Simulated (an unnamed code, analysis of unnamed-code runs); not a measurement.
# V_O (F centre) in MgO (Fm-3m), charge +1, part 2 of 2

How does the lattice of MgO (Fm-3m) respond to V_O (F centre) at charge +1, and which states lie at the filling edge? The model is a cell of 64 host atoms with 1 O taken out.

unnamed code; plane-wave PAW DFT, PBE; relaxation and single points of a defect supercell at fixed charge in a uniform background.

So far: Set-up; Relaxing the atoms, PBE.

## 3. Single point on the relaxed structure

Level of this step: plane-wave PAW DFT, PBE; single point of a charged defect supercell on the structure relaxed with PBE (unnamed code).

This run also reports how far each state near the gap is spread, and the spin density at the nuclei.

qp1_M1.point/input.yaml reads:

```yaml
crystal:
  checkpoint: "../qp1_M1.relax_smeared.run"
  host: checkpoint
total_charge: 1
basis:
  ecutwfc: 420
  xc_grid: 2
hamiltonian:
  xc: pbe
kpoints:
  mp_grid: { grid: [1, 1, 1] }
magnetization:
  spin_polarized: true
  initial_magnetization: 1
  spin_locking: { lock_magnetization: hard }
scf:
  occupations: { method: fermi_dirac, width: 0.01 }
  max_iter: 60
output:
  forces: true
  eigenvalues: true
  charged_corrections:
    epsilon: 3.24
    static_epsilon: 11.19
    defect_position: [0.25, 0.5, 0.5]
  eigenstates: { localisation: true }
  populations: true
  efg: {}
  band_densities: [{ bands: [v1, v1] }, { bands: [c1, c1] }]
  write_density: true
  write_potential: true
  volumetric_format: npy
checkpoint:
  read: "../qp1_M1.relax_smeared.run"
  write: "../qp1_M1.point.run"
  compress: false
  write_wavefunctions: false
  write_every: 100000
```

Run with:

```
> dft run input.yaml --threads 4 --pin off --max-ram 7536MiB --backend cpu --events-out ev --progress --plain --runs-dir out
```

Numbers of over 12 decimals in the logs are rounded to 6 here.

Log:

```text
[...]
Warning: the atoms were moved onto the symmetric positions of the space group found under crystal.symmetry.tolerance 1.0e-5 (fractional; [...]
Warning: checkpoint.read: the run can stay near the saved state's solution: 58 site(s) moved relative to the saved geometry (max |Δs| = 3.548e-6 fractional); [...]
crystal.checkpoint: the structure is that of <dir>, a `relax` run, at its step 5: its result, under pbe at a charge of 1 e; 63 atoms read, 0 with a starting moment; crystal.structure_sha256 for this input is
[...]
Crystal: 63 atoms, lattice volume = 615.731 Å³
Basis set: ecut = 420 eV, 12053 PW (Γ), exchange–correlation on 120×120×120 points (8 copies of the dense FFT grid, shifted against one another)
Bands: 316, of which v1, the nominal top of the filled ones, is band 253 counted from 1 (252 counted from 0)
Symmetry: 48 space group operations
[...]
k-points: 1
[...]
Starting moments: Σ|m| = 1 μB on 63 of 63 sites; this step starts from the density that it was given
[...]
iter 1 solved again at ethr=3.85e-9 eV; its pass at ethr=3.10e-3 eV (dr2=1.94e-5 eV) is discarded
[...]
SCF iter   2: F=-79250.904008 eV  HF=-79250.904008 eV  |F-HF|=1.27e-9  |Δ(HF+E_count)|=   9.53e-6  Δρ=4.44e-7 (↑3.90e-7 ↓4.44e-7)  dr2=3.37e-9  dr2_m=7.67e-11  M=1.000 μB ∫|m|=1.050 μB  ethr=3.02e-12  ⟨swp⟩=12.5  Hψ=3773  notcnv=0
SCF 1 converged in 2 iterations: F = -79250.904008 eV  dr2 = 3.37e-9
[...]
SCF converged after 2 iterations
Magnetization: 1.0000 μB (253.0000 up, 252.0000 down)
Absolute magnetization: 1.0496 μB (∫|ρ↑−ρ↓|, with the PAW one-centre terms)
[...]
Per-site moments (μB) at R_I (Å): [(0.000322699, 0.874843), (8.52069154893149e-5, 0.877341), (0.00124694, 0.871401), [... 60 left out ...]
Free energy (F): -79250.904008 eV
[...]
Internal energy: -79250.904008 eV  (E = F + TS)
E sigma→0 (E₀):  -79250.904008 eV
Fermi energy:    10.031107 (↑ 10.977499, ↓ 9.174074) eV
[...]
--- Forces (eV/Å), atoms counted from 1 ---
  atom   1  Mg    -0.00003431     0.00000000     0.00000000
  atom   2  Mg    -0.00014827    -0.00014827    -0.00014827
  [... 9 atoms left out ...]
  atom  12  Mg    -0.00000000     0.00064923     0.00000000
  [... 6 atoms left out ...]
  atom  19  Mg    -0.00000000     0.00000000     0.00064923
  [... 4 atoms left out ...]
  atom  24  O      0.00000000    -0.00029967     0.00029967
  atom  25  Mg     0.00064923    -0.00000000    -0.00000000
  [... 1 atom left out ...]
  atom  27  Mg     0.00000000     0.00000000    -0.00064923
  atom  28  Mg    -0.00000000    -0.00064923    -0.00000000
  atom  29  O      0.00029967     0.00000000    -0.00029967
  atom  30  O      0.00029967    -0.00029967    -0.00000000
  atom  31  O      0.00000000    -0.00029967    -0.00029967
  [... 24 atoms left out ...]
  atom  56  Mg    -0.00064923    -0.00000000     0.00000000
  [... 7 atoms left out ...]
  max |Σ_I F_I| component: 6.51e-19 eV/Å
--- PAW observables at the nuclei: V_zz in 10²¹ V/m², potentials from the cell's mean, atoms counted from 1 ---
  [... 22 lines on atoms farther from the defect left out ...]
  atom  12  Mg V_zz =    +1.178601   η = 0.0000   by run symmetry: allowed
            electrostatic potential = -1104.059141 V   contact ρ = 7796.858535 e/Å³   contact ρ_s (e/Å³): all electrons +0.319624, valence +0.314811
  [... 12 lines on atoms farther from the defect left out ...]
  atom  19  Mg V_zz =    +1.178601   η = 0.0000   by run symmetry: allowed
[...]
atom  24  O  V_zz =    +1.143988   η = 0.5141   by run symmetry: allowed
[...]
atom  25  Mg V_zz =    +1.178601   η = 0.0000   by run symmetry: allowed
[...]
atom  27  Mg V_zz =    +1.178601   η = 0.0000   by run symmetry: allowed
[...]
atom  28  Mg V_zz =    +1.178601   η = 0.0000   by run symmetry: allowed
[...]
atom  29  O  V_zz =    +1.143988   η = 0.5141   by run symmetry: allowed
[...]
atom  30  O  V_zz =    +1.143988   η = 0.5141   by run symmetry: allowed
[...]
atom  31  O  V_zz =    +1.143988   η = 0.5141   by run symmetry: allowed
[...]
atom  56  Mg V_zz =    +1.178601   η = 0.0000   by run symmetry: allowed
[...]
--- Charged-cell corrections in eV (Makov–Payne, q = +1.000 e, ε = 3.240 of the electrons, 11.190 with the ions) ---
[...]
E_corr1          = +0.741113  (monopole, q²α_M/2εL)
  F Makov-Payne    = n/a  (the rows are of the electrons' constant alone; dft place-levels tells what screens the charge)
[...]
--- Band table (eV) ---
[...]
--- Löwdin populations: 63 sites ---
  site symbol       q [e]    m [muB]
     0     Mg      8.4677     0.0028
     1     Mg      8.4659     0.0002
  [... 9 atoms left out ...]
    11     Mg      8.5334     0.0716
  [... 6 atoms left out ...]
    18     Mg      8.5334     0.0716
  [... 4 atoms left out ...]
    23      O      7.3783     0.0167
    24     Mg      8.5334     0.0716
  [... 1 atom left out ...]
    26     Mg      8.5334     0.0716
    27     Mg      8.5334     0.0716
    28      O      7.3783     0.0167
    29      O      7.3783     0.0167
    30      O      7.3783     0.0167
  [... 24 atoms left out ...]
    55     Mg      8.5334     0.0716
  [... 7 atoms left out ...]
  spilling = 0.009610 (of n_electrons = 505.000000)
--- Band densities, each state counted as filled ---
  window                                       electrons  max residual (eV)  cut levels
  bands: [v1, v1]                    1.000000 + 1.000000             4.1e-5           0
  bands: [c1, c1]                    1.000000 + 1.000000             2.1e-5           0
```

Run time: 4.2 s. Hardware: 4 threads of AMD EPYC 9R45, shared host; peak memory 1.3 GiB.

From eigenstates.tsv, first k-point; energies on the run's zero. The participation number counts the atoms that a state is spread over, of 63; bands count from 0.

```
spin  band  energy (eV)  occupation  participation  largest share on  share
down   246        7.106        1.00           20.6               O39   0.08
down   247        7.106        1.00           23.2               O47   0.06
down   248        7.106        1.00           20.2               O22   0.09
down   249        7.632        1.00           33.0               O38   0.04
down   250        7.632        1.00           32.7               O38   0.04
down   251        7.632        1.00           32.8               O38   0.04
down   252       10.705        0.00           18.3              Mg12   0.09
down   253       12.859        0.00           55.9              Mg12   0.03
down   254       14.622        0.00           19.5              Mg19   0.12
down   255       14.622        0.00           20.9              Mg25   0.11
down   256       14.622        0.00           21.2              Mg12   0.10
  up   247        7.101        1.00           19.4                O5   0.09
  up   248        7.101        1.00           18.9               O13   0.09
  up   249        7.625        1.00           32.4               O46   0.04
  up   250        7.625        1.00           32.5               O38   0.04
  up   251        7.625        1.00           32.7               O38   0.04
  up   252        9.357        1.00           14.5              Mg12   0.10
  up   253       12.598        0.00           62.2               O38   0.02
  up   254       14.094        0.00           15.6              Mg19   0.11
  up   255       14.094        0.00           15.6              Mg12   0.12
  up   256       14.094        0.00           16.3              Mg25   0.11
  up   257       15.408        0.00           42.3               O46   0.05
```

Under PBE at the zone centre alone, the highest filled state is spin up, spread over 14 of 63 atoms, and the lowest empty one, 1.35 eV above it, is spin down, spread over 18 of 63 atoms.

Löwdin populations of the atoms near the centre, and their excess over far atoms of the same element, which can also hold differences between inequivalent host sites (the log counts sites from 0):

| atom | distance from the centre (Å) | electrons | excess |
| --- | --- | --- | --- |
| Mg28 | 2.22 | 8.533 | 0.066 |
| Mg25 | 2.23 | 8.533 | 0.066 |
| Mg27 | 2.23 | 8.533 | 0.066 |
| Mg19 | 2.23 | 8.533 | 0.066 |
| Mg56 | 2.23 | 8.533 | 0.066 |
| Mg12 | 2.24 | 8.533 | 0.066 |
| O30 | 2.97 | 7.378 | -0.002 |
| O31 | 2.97 | 7.378 | -0.002 |

The atoms' spheres hold 0.24 of the 1 μB, none over 0.02 μB.

Isotropic hyperfine couplings from the contact spin densities (Fermi contact term with core polarisation, no dipolar part), the largest:

```csv
atom,isotope,distance from the centre (Å),contact spin density (e/Å³),A (MHz)
O8,17O,2.98,0.226,-20.3
O14,17O,2.98,0.226,-20.3
O16,17O,2.98,0.226,-20.3
O21,17O,2.97,0.226,-20.3
O24,17O,2.97,0.226,-20.3
O29,17O,2.97,0.226,-20.3
O30,17O,2.97,0.226,-20.3
O31,17O,2.97,0.226,-20.3
O45,17O,2.98,0.226,-20.3
O52,17O,2.98,0.226,-20.3
```

Spin density in the ac plane at fractional y = 0.500, through the centre, with atoms of Mg and O within 0.45 Å of it.

Ten even steps from '0' (-0.001 e/Å³) to '9' (0.083 e/Å³), each cell a mean:
```
000000000000000000000000
000000000000000000000000
000000000000000000000000
000000000000000000000000
000000000000000000000000
220000000012100000000000
430000000014200000000000
100012221001100000000000
000234543100000000000000
001357765310000000000000
013578986420000000000000
013689997520000000000000
013689987520000000000000
002468875310000000000000
001246653200000000000000
000123331000000000000000
320001110003200000000000
430000000014200000000000
000000000000000000000001
000000000000000000000000
000000000000000000000000
000000000000000000000000
000000000000000000000000
000000000000000000000000
```
Columns run along a (8.5 Å), rows up along c (8.5 Å). Atoms in or near the plane, at fractional coordinates: Mg at (0.00, 0.00), Mg at (0.25, 0.24), O at (0.00, 0.25), O at (0.25, 0.00), Mg at (0.99, 0.50), Mg at (0.25, 0.76), O at (0.00, 0.75), Mg at (0.50, 0.00), Mg at (0.75, 0.25), O at (0.50, 0.25), O at (0.75, 0.00), Mg at (0.51, 0.50), Mg at (0.75, 0.75), O at (0.50, 0.75) and more.

Valence density in the ac plane at fractional y = 0.500, through the centre, with atoms of Mg and O within 0.45 Å of it. It is the smooth field of the valence electrons, not physical close to the nuclei.

Values in e/Å³, 13 rows by 16 columns, each cell a mean:
```
 7  1  0  2  3  1  0  4  7  1  0  2  3  1  0  4
 0  0  0  0  0  0  0  0  0  0  0  0  0  0  0  0
 4  1  0  6 11  1  0  3  3  1  0  5  9  1  0  2
 5  1  0  5  9  1  1  4  5  1  0  7 12  1  1  3
 1  0  0  0  0  0  0  1  1  0  0  0  0  0  0  1
 3  0  0  0  0  0  0  1  4  1  0  2  2  1  0  3
13  1  0  0  0  0  0  6 18  3  1  4  6  1  1 13
 1  0  0  0  0  0  0  0  1  0  0  1  1  0  0  1
 1  1  0  0  1  0  0  1  1  0  0  1  1  0  0  1
 6  2  0  8 15  1  1  4  5  1  0  9 16  1  1  4
 2  1  0  3  5  1  0  1  2  1  0  2  3  0  0  1
 0  0  0  1  1  0  0  0  0  0  0  1  1  0  0  0
13  1  1  4  5  1  0  7 14  1  1  3  5  1  0  8
```
Columns run along a (8.5 Å), rows up along c (8.5 Å). Atoms in or near the plane, at fractional coordinates: Mg at (0.00, 0.00), Mg at (0.25, 0.24), O at (0.00, 0.25), O at (0.25, 0.00), Mg at (0.99, 0.50), Mg at (0.25, 0.76), O at (0.00, 0.75), Mg at (0.50, 0.00), Mg at (0.75, 0.25), O at (0.50, 0.25), O at (0.75, 0.00), Mg at (0.51, 0.50), Mg at (0.75, 0.75), O at (0.50, 0.75) and more.

Electrostatic potential energy in the ac plane at fractional y = 0.500, through the centre, with atoms of Mg and O within 0.45 Å of it. With pseudopotentials it is smooth inside the atoms' cores, unlike the true potential.

Ten even steps from '0' (-68 eV) to '9' (11 eV), each cell a mean:
```
148985469972148985469972
679998799987679998799987
999999999999999999999999
999997789999999998889999
579972148996579974258996
358960038974359961038984
469973258984469972148985
789997789997789987679998
999999999999999999999999
899999999998889999999998
369999999985248986579973
048999999972017974359850
158999999973027985469851
689999999997678998799986
999999999999999999999999
899998899999899998889999
579985468986579974368996
358961038974359961038984
469961038985469962048985
899985479998899987679998
999998899999999999999999
889999899998889999999998
368996579984358996579974
038974359961028974359960
```
Columns run along a (8.5 Å; values clipped at the 3rd and 97th percentile), rows up along c (8.5 Å). Atoms in or near the plane, at fractional coordinates: Mg at (0.00, 0.00), Mg at (0.25, 0.24), O at (0.00, 0.25), O at (0.25, 0.00), Mg at (0.99, 0.50), Mg at (0.25, 0.76), O at (0.00, 0.75), Mg at (0.50, 0.00), Mg at (0.75, 0.25), O at (0.50, 0.25), O at (0.75, 0.00), Mg at (0.51, 0.50), Mg at (0.75, 0.75), O at (0.50, 0.75) and more.

From the caveats of place-levels on the PBE run of this state at the zone centre alone, each cut to its opening words:

- charge +1 (1 μB): it parts from the run at its places by a charge that spreads by about 1.5 Å along one vector (1.5 Å or more is wide), by its potential at epsilon 3.24, taken [...]
- charge +1 (1 μB): its only k-point is the zone centre, where a defect's energies can be off by tenths of an eV or more
- charge +1 (1 μB): flagged: stability check not made

## 4. Outcome

| Item | Value |
| --- | --- |
| charge | +1 |
| total moment | 1.00 μB, locked in the input |
| energy gained in the first finished relaxation of this state as set up | 1.44 eV, from the randomly displaced start |
| largest displacement from the ideal sites | 0.10 Å |
| atoms nearest to the centre | Mg 2.22, Mg 2.23, Mg 2.23, Mg 2.23, Mg 2.23, Mg 2.24 Å |
| correction by place-levels, image charge and alignment (PBE) | 0.06 eV |
| highest filled state at the first k-point | spin up, spread over 14 of 63 atoms |
| lowest empty state at the first k-point | 1.35 eV above it, spin down, spread over 18 of 63 atoms |
| largest contact hyperfine coupling | -20 MHz (17O, O8) |

What this shows: At charge +1 the cell relaxes by 1.44 eV from its start (a figure that depends in part on that start) in its first finished relaxation; after the last one (PBE) atoms stand up to 0.10 Å from the ideal sites; at the first k-point the highest filled state is spread over 14 of 63 atoms and the lowest empty one lies 1.35 eV above it. place-levels (PBE) holds charge +1 at 1 μB, and puts (+1/0) at 2.34 eV above the valence top, with a gap of 4.45 eV. The energy fell by 1.442 eV from the randomly displaced start; against the sites as typed, Mg56 ends farthest off, by 0.10 Å, once the mean shift is taken out. Against a neutral run at the same places, place-levels reads the difference in charge as wide (1.50 Å where it is widest against the cell, wide from 1.47 Å); the carrier so read can be that of either run. Keep in mind: sampling at the zone centre alone can move energies of charged and open-shell states by tenths of an eV or more in cells of this size; the images are only 8.5 Å apart; PBE makes the gap too small and tends to spread out bound carriers.

[Logs are printed without paths, hosts, clocks, repeated set-up lines and the standing remarks that a program may print on its own settings, such as how far it seeks lower states.]

[Hosts, paths, dates, database ids (printed as entryN), source tags and the programs' standing remarks are cut or masked in the printed files.]

[A defect's name tells the site on which it was built; relaxed atoms can leave that site.]

[For some hosts the program warned that the k-mesh of the response run may be too coarse for force constants and the static dielectric constant; such warnings are not shown here.]
